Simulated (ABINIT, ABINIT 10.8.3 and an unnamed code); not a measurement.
## Al2O3 (Corundum): one GW calculation in two programs

Aim: repeat a many-body step on Al2O3 (Corundum) in a second program.

Method: PBE and many-body steps on it, plane waves, in ABINIT 10.8.3 and the unnamed code.

**1. The starting structure**

The structure is trigonal, space group R-3c (No. 167). Conventional cell: a = 4.760 Å, b = 4.760 Å, c = 12.996 Å, α = 90.00°, β = 90.00°, γ = 120.00°. Nearest to Al lie 6 O at 1.85 to 1.97 Å. Nearest to O lie 4 Al at 1.85 to 1.97 Å. Farther neighbours and most contacts between anions are not listed.

As a file:

```cif
data_structure
_symmetry_space_group_name_H-M 'P 1'
_symmetry_Int_Tables_number 1
_cell_length_a 5.1302
_cell_length_b 5.1302
_cell_length_c 5.1302
_cell_angle_alpha 55.287
_cell_angle_beta 55.287
_cell_angle_gamma 55.287
_cell_volume 85.02
loop_
_atom_site_label
_atom_site_type_symbol
_atom_site_fract_x
_atom_site_fract_y
_atom_site_fract_z
_atom_site_occupancy
Al1 Al 0.35216 0.35216 0.35216 1
Al2 Al 0.14784 0.14784 0.14784 1
Al3 Al 0.64784 0.64784 0.64784 1
Al4 Al 0.85216 0.85216 0.85216 1
O5 O 0.55668 0.94332 0.25000 1
O6 O 0.25000 0.55668 0.94332 1
O7 O 0.94332 0.25000 0.55668 1
O8 O 0.44332 0.05668 0.75000 1
O9 O 0.75000 0.44332 0.05668 1
O10 O 0.05668 0.75000 0.44332 1
```

The cell and positions come from the Crystallography Open Database and are kept as given unless a step says otherwise.

**2. Empty states on the mesh, 2×2×2 mesh, 178 bands**

This step: ABINIT 10.8.3; DFT, PBE, plane waves, norm-conserving pseudopotentials.

The sums over transitions need many empty states on a uniform mesh; this step solves for them.

Input file run.abi:

```
acell 3*1.0 Angstrom
rprim 
  2.380249999995 1.374237978213 4.331866666707
  -2.380249999995 1.374237978213 4.331866666707
  -0.000000000000 -2.748475956495 4.331866666685
ntypat 2
znucl 13 8
natom 10
typat 1 1 1 1 2 2 2 2 2 2
xred 
  0.352160000000 0.352160000000 0.352160000000
  0.147840000000 0.147840000000 0.147840000000
  0.647840000000 0.647840000000 0.647840000000
  0.852160000000 0.852160000000 0.852160000000
  0.556680000000 0.943320000000 0.250000000000
  0.250000000000 0.556680000000 0.943320000000
  0.943320000000 0.250000000000 0.556680000000
  0.443320000000 0.056680000000 0.750000000000
  0.750000000000 0.443320000000 0.056680000000
  0.056680000000 0.750000000000 0.443320000000
pp_dirpath "pseudos"
pseudos "Al.upf, O.upf"
ecut 36
ngkpt 2 2 2
nshiftk 1
shiftk 0 0 0
kptopt 1
chksymbreak 0
iscf -2
irdden 1
istwfk *1
nband 178
nbdbuf 16
tolwfr 1e-09
nstep 60
prtvol 0
indata_prefix "in"
outdata_prefix "out"
tmpdata_prefix "tmp"
```

Run with:

```bash
> OMP_NUM_THREADS=1 mpirun -n 4 abinit run.abi > log
```

Numbers of over 12 decimals in the logs are rounded to 6 here.

The log of the run:

```text
.Version 10.8.3 of ABINIT. v10.8.2 released Aug 2026.

 Symmetries : space group R-3 c (#167); Bravais hR (rhombohedral)
[... echo of the input left out ...]
== DATASET  1 ==================================================================
-   mpi_nproc: 4, omp_nthreads: 1 (-1 if OMP is not activated)

--- !DatasetInfo
iteration_state: {dtset: 1, }
dimensions: {natom: 10, nkpt: 4, mband: 178, nsppol: 1, nspinor: 1, nspden: 1, mpw: 5936, }
cutoff_energies: {ecut:  36.0, pawecutdg:  -1.0, }
[...]
2.73978    2.76910    2.76910    2.79079    2.82553    2.87395    2.92667    2.95786
   2.96324    2.96327    2.96508    2.99007    2.99218    2.99228    3.00848    3.00902
   3.02429    3.04038
 prteigrs : prtvol=0 or 1, do not print more k-points.

== END DATASET(S) ==============================================================
================================================================================

 -outvars: echo values of variables after computation  --------
            nband         178
             nkpt           4
          spgroup         167
 [... the other variables as echoed above ...]

 Calculation completed.
```

Run time: 44 s. Hardware: 4 MPI ranks of Arm Neoverse V2, shared host; peak memory 0.41 GiB; 2.9 min of CPU time.

Numbers from this step:

```
gap                                                           : 6.266 eV
k of the valence top                                          : 0, 0, 0
k of the conduction bottom                                    : 0, 0, 0
least direct gap                                              : 6.266 eV
k points computed                                             : 4
lowest point of the top converged band, above the valence top : 69.1624 eV
```

On this mesh the gap is 6.266 eV.

The density comes from a self-consistent run that is not shown.

**3. Screening, 2×2×2 mesh, 80 bands, screening to 114.3 eV**

The RPA dielectric matrix is built and inverted for each q.

This step: RPA screening on PBE, plane waves, norm-conserving pseudopotentials.

Edit run.abi of step 2 so:

```diff
@@ -28,10 +28,11 @@
 chksymbreak 0
-iscf -2
-irdden 1
 istwfk *1
-nband 178
-nbdbuf 16
-tolwfr 1e-09
-nstep 60
-prtvol 0
+occopt 1
+irdwfk 1
+optdriver 3
+nband 80
+ecuteps 4.2
+inclvkb 2
+awtr 1
+symchi 1
 indata_prefix "in"
```

The log of the run:

```text
.Version 10.8.3 of ABINIT. v10.8.2 released Aug 2026.

 Symmetries : space group R-3 c (#167); Bravais hR (rhombohedral)
[... echo of the input left out ...]
== DATASET  1 ==================================================================
-   mpi_nproc: 4, omp_nthreads: 1 (-1 if OMP is not activated)

--- !DatasetInfo
iteration_state: {dtset: 1, }
dimensions: {natom: 10, nkpt: 4, mband: 80, nsppol: 1, nspinor: 1, nspden: 1, mpw: 5936, }
cutoff_energies: {ecut:  36.0, pawecutdg:  -1.0, }
electrons: {nelect:   4.80000000E+01, charge:   0.00000000E+00, occopt:   1.00000000E+00, tsmear:   1.00000000E-02, }

 SCREENING: Calculation of the susceptibility and dielectric matrices

 Based on a program developped by R.W. Godby, V. Olevano, G. Onida, and L. Reining.
 Incorporated in ABINIT by V. Olevano, G.-M. Rignanese, and M. Torrent.
.Using double precision arithmetic ; gwpc =  8

[... cell and pseudopotentials left out ...]
--------------------------------------------------------------------------------

 ==== K-mesh for the wavefunctions ====
 Number of points in the irreducible wedge :     4
[... list of points left out ...]
 Together with 12 symmetry operations and time-reversal symmetry
 yields     8 points in the full Brillouin Zone.

 ==== Q-mesh for the screening function ====
 Number of points in the irreducible wedge :     4
[... list of points left out ...]
 Together with 12 symmetry operations and time-reversal symmetry
 yields     8 points in the full Brillouin Zone.

 setmesh: FFT mesh size selected  =    36x   36x   36
          total number of points  =        46656

 vcoul_init : cutoff-mode = AUXILIARY_FUNCTION
 q-points for optical limit:   1
     1)      0.000010    0.000020    0.000030

- screening: taking advantage of time-reversal symmetry
- Maximum band index for partially occupied states nbvw = 24
- Remaining bands to be divided among processors   nbcw = 56
- Number of bands treated by each node ~14

 Number of electrons calculated from density =   48.0000; Expected =   48.0000
 average of density, n =  0.083663
 r_s =    1.4184
 omega_plasma =   27.9012 [eV]

 calculating chi0 at frequencies [eV] :
  1    0.000000E+00    0.000000E+00
  2    0.000000E+00    2.790117E+01

--------------------------------------------------------------------------------
  q-point number  1        q = ( 0.000000, 0.000000, 0.000000) [r.l.u.]
--------------------------------------------------------------------------------
[... chi0 elements left out ...]
 For q-point:  0.000010 0.000020 0.000030
  dielectric constant =   3.0977
  dielectric constant without local fields =   3.2860

  Average fulfillment of the sum rule on Im[epsilon] for q-point    1 :     38.70  [%]
[... wings left out ...]
  q-point number  2        q = ( 0.500000, 0.000000, 0.000000) [r.l.u.]
--------------------------------------------------------------------------------
[... chi0 elements left out ...]
  Average fulfillment of the sum rule on Im[epsilon] for q-point    2 :     47.20  [%]

 [... 2 further q-points ...]
```

Wall time 15 s (4 MPI ranks); peak memory 0.9 GiB.

This step gave:

```yaml
eps_infinity_with_local_fields_on_this_mesh_along_the_program_s_q_direction: 3.098
the_same_without_local_fields: 3.286
plasma_frequency: 27.90 eV
plane_waves_in_the_screening_matrix: 235
```

Local fields lower ε∞ by 6 %. On a Γ-centred mesh this coarse the value itself is usually too large, while a short band sum pulls it down.

**4. ABINIT, norm-conserving, Godby-Needs plasmon pole**

The self-energy is evaluated for the states that the input lists, and the levels follow from it, in one-shot runs by the linearised quasiparticle equation.

This step: G0W0 on PBE, plane waves, norm-conserving pseudopotentials.

Edit run.abi of step 3 so:

```diff
@@ -31,8 +31,15 @@
 irdwfk 1
-optdriver 3
+optdriver 4
 nband 80
+gwcalctyp 0
+ecutsigx 36
+symsigma 1
+nkptgw 1
+kptgw 
+  0.0000000000 0.0000000000 0.0000000000
+bdgw 
+  22 26
 ecuteps 4.2
-inclvkb 2
-awtr 1
-symchi 1
+irdscr 1
+ppmodel 1
 indata_prefix "in"
```

The log of the run:

```text
.Version 10.8.3 of ABINIT. v10.8.2 released Aug 2026.

 Symmetries : space group R-3 c (#167); Bravais hR (rhombohedral)
[... echo of the input left out ...]
== DATASET  1 ==================================================================
-   mpi_nproc: 4, omp_nthreads: 1 (-1 if OMP is not activated)

--- !DatasetInfo
iteration_state: {dtset: 1, }
dimensions: {natom: 10, nkpt: 4, mband: 80, nsppol: 1, nspinor: 1, nspden: 1, mpw: 5936, }
cutoff_energies: {ecut:  36.0, pawecutdg:  -1.0, }
electrons: {nelect:   4.80000000E+01, charge:   0.00000000E+00, occopt:   1.00000000E+00, tsmear:   1.00000000E-02, }

 SIGMA: Calculation of the GW corrections

 Based on a program developped by R.W. Godby, V. Olevano, G. Onida, and L. Reining.
 Incorporated in ABINIT by V. Olevano, G.-M. Rignanese, and M. Torrent.
.Using double precision arithmetic ; gwpc =  8

[... cell and pseudopotentials left out ...]
--------------------------------------------------------------------------------

 ==== K-mesh for the wavefunctions ====
 Number of points in the irreducible wedge :     4
[... list of points left out ...]
 Together with 12 symmetry operations and time-reversal symmetry
 yields     8 points in the full Brillouin Zone.

 ==== Q-mesh for screening function ====
 Number of points in the irreducible wedge :     4
[... list of points left out ...]
 Together with 12 symmetry operations and time-reversal symmetry
 yields     8 points in the full Brillouin Zone.

 vcoul_init : cutoff-mode = AUXILIARY_FUNCTION
 q-points for optical limit:   1
     1)      0.000010    0.000020    0.000030
 setmesh: FFT mesh size selected  =    54x   54x   54
          total number of points  =       157464

 Number of electrons calculated from density =   48.0000; Expected =   48.0000
 average of density, n =  0.083663
 r_s =    1.4184
 omega_plasma =   27.9012 [eV]

 === KS Band Gaps ===
  >>>> For spin  1
   Minimum direct gap =   6.2663 [eV], located at k-point      :   0.0000  0.0000  0.0000
   Fundamental gap    =   6.2663 [eV], Top of valence bands at :   0.0000  0.0000  0.0000
                                       Bottom of conduction at :   0.0000  0.0000  0.0000
 SIGMA fundamental parameters:
 PLASMON POLE MODEL  1
 number of plane-waves for SigmaX                 5879
 number of plane-waves for SigmaC and W            235
 number of plane-waves for wavefunctions          5879
 number of bands                                    80
 number of independent spin polarizations            1
 number of spinorial components                      1
 number of k-points in IBZ                           4
 number of q-points in IBZ                           4
 number of symmetry operations                      12
 number of k-points in BZ                            8
 number of q-points in BZ                            8
 number of frequencies for dSigma/dE                 9
 frequency step for dSigma/dE [eV]                0.25
 number of omega for Sigma on real axis              0
 max omega for Sigma on real axis  [eV]           0.00
 zcut for avoiding poles [eV]                     0.10

 EPSILON^-1 parameters (SCR file):
 dimension of the eps^-1 matrix on file            235
 dimension of the eps^-1 matrix used               235
 number of plane-waves for wavefunctions          5879
 number of bands                                    80
 number of q-points in IBZ                           4
 number of frequencies                               2
 number of real frequencies                          1
 number of imag frequencies                          1

 matrix elements of self-energy operator (all in [eV])

 Perturbative Calculation

--- !SelfEnergy_ee
iteration_state: {dtset: 1, }
kpoint     : [   0.000,    0.000,    0.000, ]
spin       : 1
KS_gap     :    6.266
QP_gap     :    8.378
Delta_QP_KS:    2.112
data: !SigmaeeData |
     Band     E0 <VxcDFT>   SigX SigC(E0)      Z dSigC/dE  Sig(E)    E-E0       E
       22   5.137 -20.469 -25.362   4.494   0.824  -0.213 -20.797  -0.328   4.809
       23   5.137 -20.469 -25.362   4.494   0.824  -0.213 -20.797  -0.328   4.809
       24   5.182 -20.399 -25.232   4.459   0.825  -0.212 -20.708  -0.308   4.873
       25  11.448 -13.775  -8.656  -3.024   0.861  -0.161 -11.971   1.804  13.252
       26  14.369 -11.418  -5.974  -3.325   0.869  -0.151  -9.577   1.841  16.210

== END DATASET(S) ==============================================================
================================================================================

 -outvars: echo values of variables after computation  --------
           etotal      0.0000000000E+00
            nband          80
             nkpt           4
          spgroup         167
 [... the other variables as echoed above ...]

 Calculation completed.
```

Elapsed: 3.3 s, on 4 MPI ranks; peak memory 0.66 GiB; 13 s of CPU time.

Numbers from this step:

```yaml
g0w0_gap_on_the_points_computed: 8.379 eV
starting_gap_on_the_mesh: 6.266 eV
k_of_the_valence_top: 0, 0, 0
k_of_the_conduction_bottom: 0, 0, 0
z_at_the_valence_top: 0.825
z_at_the_conduction_bottom: 0.861
least_direct_g0w0_gap_on_the_computed_points: 8.379 eV
```

The gap on the mesh goes from 6.27 eV to 8.38 eV, a correction of +2.11 eV.

**5. Screening, 2×2×2 mesh, 80 bands, screening to 114.3 eV**

This step: RPA screening on PBE, plane waves, norm-conserving pseudopotentials.

Edit run.abi of step 4 so:

```diff
@@ -31,15 +31,14 @@
 irdwfk 1
-optdriver 4
+optdriver 3
 nband 80
-gwcalctyp 0
-ecutsigx 36
-symsigma 1
-nkptgw 1
-kptgw 
-  0.0000000000 0.0000000000 0.0000000000
-bdgw 
-  22 26
 ecuteps 4.2
-irdscr 1
-ppmodel 1
+inclvkb 2
+awtr 1
+symchi 1
+gwcalctyp 2
+nfreqre 16
+freqremax 40 eV
+nfreqim 8
+spmeth 1
+nomegasf 120
 indata_prefix "in"
```

The log of the run:

```text
.Version 10.8.3 of ABINIT. v10.8.2 released Aug 2026.

 Symmetries : space group R-3 c (#167); Bravais hR (rhombohedral)
[... echo of the input left out ...]
== DATASET  1 ==================================================================
-   mpi_nproc: 4, omp_nthreads: 1 (-1 if OMP is not activated)

--- !DatasetInfo
iteration_state: {dtset: 1, }
dimensions: {natom: 10, nkpt: 4, mband: 80, nsppol: 1, nspinor: 1, nspden: 1, mpw: 5936, }
cutoff_energies: {ecut:  36.0, pawecutdg:  -1.0, }
electrons: {nelect:   4.80000000E+01, charge:   0.00000000E+00, occopt:   1.00000000E+00, tsmear:   1.00000000E-02, }

 SCREENING: Calculation of the susceptibility and dielectric matrices

 Based on a program developped by R.W. Godby, V. Olevano, G. Onida, and L. Reining.
 Incorporated in ABINIT by V. Olevano, G.-M. Rignanese, and M. Torrent.
.Using double precision arithmetic ; gwpc =  8

[... cell and pseudopotentials left out ...]
--------------------------------------------------------------------------------

 ==== K-mesh for the wavefunctions ====
 Number of points in the irreducible wedge :     4
[... list of points left out ...]
 Together with 12 symmetry operations and time-reversal symmetry
 yields     8 points in the full Brillouin Zone.

 ==== Q-mesh for the screening function ====
 Number of points in the irreducible wedge :     4
[... list of points left out ...]
 Together with 12 symmetry operations and time-reversal symmetry
 yields     8 points in the full Brillouin Zone.

 setmesh: FFT mesh size selected  =    36x   36x   36
          total number of points  =        46656

 vcoul_init : cutoff-mode = AUXILIARY_FUNCTION
 q-points for optical limit:   1
     1)      0.000010    0.000020    0.000030

- screening: taking advantage of time-reversal symmetry
- Maximum band index for partially occupied states nbvw = 24
- Remaining bands to be divided among processors   nbcw = 56
- Number of bands treated by each node ~14

 Number of electrons calculated from density =   48.0000; Expected =   48.0000
 average of density, n =  0.083663
 r_s =    1.4184
 omega_plasma =   27.9012 [eV]

 calculating chi0 at frequencies [eV] :
  1    0.000000E+00    0.000000E+00
  2    2.666667E+00    0.000000E+00
  3    5.333333E+00    0.000000E+00
[...]
23    0.000000E+00    7.105944E+01
 24    0.000000E+00    1.000525E+02

--------------------------------------------------------------------------------
  q-point number  1        q = ( 0.000000, 0.000000, 0.000000) [r.l.u.]
--------------------------------------------------------------------------------
[... chi0 elements left out ...]
  [... further frequencies ...]

 No. of calculated frequencies >  15, stop printing
 For q-point:  0.000010 0.000020 0.000030
  dielectric constant =   3.1191
  dielectric constant without local fields =   3.3081

  Average fulfillment of the sum rule on Im[epsilon] for q-point    1 :     38.70  [%]
[... wings left out ...]
  q-point number  2        q = ( 0.500000, 0.000000, 0.000000) [r.l.u.]
--------------------------------------------------------------------------------
[... chi0 elements left out ...]
  [... further frequencies ...]

 No. of calculated frequencies >  15, stop printing
  Average fulfillment of the sum rule on Im[epsilon] for q-point    2 :     47.21  [%]

 [... 2 further q-points ...]
```

Run time: 18 s. Hardware: 4 MPI ranks; peak memory 1.3 GiB.

This step gave:

```
ε∞ with local fields, on this mesh, along the program's q direction : 3.119
the same without local fields                                       : 3.308
plasma frequency                                                    : 27.90 eV
plane waves in the screening matrix                                 : 235
```

(Continued in part 2 of 2.)

[Paths, hosts, dates, memory and timing lines, banners, echoed tables and standing remarks are left out of the program output.]

[Logs are printed without paths, hosts, clocks, repeated set-up lines and the standing remarks that a program may print on its own settings, such as how far it seeks lower states.]

[Runs of the session that timed out or met a known fault of the program may be left out.]

[Hosts, paths, dates, database ids (printed as entryN), source tags and the programs' standing remarks are cut or masked in the printed files.]

[G0W0 gaps are taken among the corrected bands and points alone; a level outside them can change the order at an edge.]

[Where the unnamed code stands beside ABINIT at settings called matched, ABINIT's density can come from a denser mesh and the files from another edition; pairs whose starting gaps differed by over 0.03 eV were left out, so agreement reads better than it is.]
